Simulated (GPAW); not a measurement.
## TlBr: what the settings do to the optical spectrum

Aim: to see which settings the spectrum of TlBr depends on, and what each costs.

Program: GPAW 26.7.0. Level of theory: DFT, LDA, plane-wave PAW (GPAW data sets), scalar-relativistic, RPA, optical limit. Results are calculated unless marked as measured.

Most raw output is cut from this account.

## (1) The structure

It takes space group Pm-3m (No. 221, cubic). The conventional cell has a = 3.980 Å, b = 3.980 Å, c = 3.980 Å, α = 90.00°, β = 90.00°, γ = 90.00°. Nearest to Tl lie 8 Br at 3.45 Å. Nearest to Br lie 8 Tl at 3.45 Å. Farther neighbours and most contacts between anions are not listed.

Structure file:

```xyz
2
Lattice="3.9800 0.0000 0.0000 0.0000 3.9800 0.0000 0.0000 0.0000 3.9800" Properties=species:S:1:pos:R:3 pbc="T T T"
Tl    0.0000    0.0000    0.0000
Br    1.9900    1.9900    1.9900
```

## (2) Bands for the response

The response needs many more empty bands than the density does.

This step: DFT, LDA, plane-wave PAW (GPAW data sets), scalar-relativistic, bands at fixed density (GPAW 26.7.0).

File nscf.py:

```python
from ase.dft.bandgap import bandgap
from gpaw import GPAW, FermiDirac

calc = GPAW('gs.gpw').fixed_density(kpts={'size': (8, 8, 8), 'gamma': True}, nbands=48, convergence={'bands': 42},
                                    occupations=FermiDirac(0.001), txt='nscf.txt')
print('gap (eV)', bandgap(calc, output=None)[0])
print('direct gap (eV)', bandgap(calc, direct=True, output=None)[0])
print('top band over the Fermi level (eV)', min(calc.get_eigenvalues(kpt=k)[41] for k in range(len(calc.get_ibz_k_points()))) - calc.get_fermi_level())
calc.write('full.gpw', mode='all')
```

Launch:

```
> OMP_NUM_THREADS=1 python nscf.py
```

Wall time 36 s (1 thread of Intel Xeon Platinum 8259CL at 2.50GHz (Skylake/Cascade Lake), shared host); peak memory 0.19 GiB.

This step gave:

* gap on the k-mesh: 1.627 eV
* direct gap on the mesh: 1.627 eV

## (3) Dielectric function, RPA

Local fields let the induced charge screen the field inside the cell, which as a rule lowers ε, most along directions where the density is uneven.

This step: DFT, LDA, plane-wave PAW (GPAW data sets), scalar-relativistic, RPA, optical limit (GPAW 26.7.0).

File df.py:

```python
from gpaw.response.df import DielectricFunction

df = DielectricFunction('full.gpw', frequencies={'type': 'nonlinear', 'domega0': 0.03, 'omega2': 8},
                        ecut=80,
                        eta=0.1,
                        nbands=42,
                        txt='df.txt')
for direction in ['x']:
    df.get_dielectric_function(xc='RPA', direction=direction, filename=f'df_{direction}.csv')
```

Launch:

```
> OMP_NUM_THREADS=1 python df.py
```

Wall time 9.8 s (1 thread); peak memory 0.4 GiB.

This step gave:

```
electronic dielectric constant ε∞, mean over x, y and z (by symmetry where fewer were run) : 6.077
main peak of Im epsilon, first axis                                                        : 4.696 eV
centre of weight of the strongest loss peak in the window                                  : 17.30 eV
```

The Im ε, E ∥ x has structure finer than the step of the table below, so its rows give means over 0.5 eV, whole bins alone (the curve runs from 0 to 19.9 eV). Peaks (eV: height): 2.94: 5.52, 4.24: 11.0, 4.70: 12.1, 9.48: 2.51.

Values under the direct gap are tails of Lorentzian lines. The Im ε, E ∥ x by photon energy; means over each step:

```
photon energy (eV)  Im ε, E ∥ x
               0.5       0.0335
               1.0       0.0931
               1.5        0.626
               2.0        0.476
               2.5         1.82
               3.0         3.96
               3.5         4.12
               4.0         7.82
               4.5         10.4
               5.0         8.25
               5.5         6.75
               6.0         4.31
               6.5         3.71
               7.0         3.34
               7.5         2.09
               8.0         1.17
               8.5         2.08
               9.0         2.13
               9.5         2.18
              10.0         1.84
              10.5         1.23
              11.0         1.05
              11.5         1.20
              12.0         1.06
              12.5        0.930
              13.0         1.05
              13.5         1.32
              14.0         1.10
              14.5         1.07
              15.0        0.933
              15.5         1.09
              16.0         1.12
              16.5         1.11
              17.0        0.525
              17.5        0.414
              18.0        0.408
              18.5        0.459
              19.0        0.397
              19.5        0.420
```

## (4) Dielectric function on the coarser mesh, 6×6×6

A change of the response mesh tests the sum over the zone.

df.py is that of step 3.

Launch:

```
> OMP_NUM_THREADS=1 python df.py
```

Run time: 8.1 s. Hardware: 1 thread; peak memory 0.4 GiB.

This step gave:

| Item | Value |
| --- | --- |
| electronic dielectric constant ε∞, mean over x, y and z (by symmetry where fewer were run) | 6.264 |
| centre of weight of the strongest loss peak in the window | 17.20 eV |

The sum runs over mesh points 0.26 Å⁻¹ apart with no interpolation, so peaks are partly noise of the mesh and static values carry its error.

The Im ε has structure finer than the step of the table below, so its rows give means over 1 eV, whole bins alone (the curve runs from 0 to 19.9 eV). Peaks (eV: height): base run 2.9: 5.52, 4.2: 11.0, 4.7: 12.1, 9.5: 2.51; dielectric function on the coarser mesh, 6×6×6 1.6: 2.84, 2.4: 3.27, 3.3: 9.96, 3.9: 10.6, 4.9: 14.0, 5.6: 7.11, 6.5: 5.52.

The runs together. Im ε against photon energy; means over each step:

```csv
photon energy (eV),base run,"dielectric function on the coarser mesh, 6×6×6"
1,0.130,0.221
2,0.933,1.50
3,3.55,3.58
4,7.27,6.65
5,8.86,9.07
6,4.49,4.62
7,3.23,3.15
8,1.49,1.67
9,2.16,2.18
10,1.83,1.65
11,1.03,1.14
12,1.09,1.05
13,1.09,1.13
14,1.13,1.09
15,1.02,1.02
16,1.15,1.19
17,0.608,0.561
18,0.431,0.455
19,0.414,0.452
```

ε∞ goes from 6.08 to 6.26 and the centre of weight of the strongest loss peak goes from 17.3 to 17.2 eV, at about the same cost with the bands' step included (this step alone took 8.1 s, against 9.8 s).

## (5) Summary of results

| Property | Result |
| --- | --- |
| electronic dielectric constant ε∞, mean over x, y and z (by symmetry where fewer were run) (RPA) | 6.08 |
| main peak of Im epsilon, first axis | 4.70 eV |
| centre of weight of the strongest loss peak in the window, first axis | 17.3 eV |

In words: ε∞ moves in “dielectric function on the coarser mesh, 6×6×6” (+3 %). On the mesh the gap is 1.63 eV and the least direct gap 1.63 eV. Excitons and phonon-assisted transitions are missing; LDA gaps are as a rule too small, which pulls the onset down and ε∞ up, while the missing spin-orbit coupling works the other way with such heavy atoms. Spin-orbit coupling is left out although heavy atoms are present. The sum runs over mesh points, so small or evenly spaced maxima can still be ripples of the mesh.

[Machine, clock and banner lines and Python warnings are left out of the logs.]

[Logs are printed without paths, hosts, clocks, repeated set-up lines and the standing remarks that a program may print on its own settings, such as how far it seeks lower states.]

[Hosts, paths, dates, database ids (printed as entryN), source tags and the programs' standing remarks are cut or masked in the printed files.]
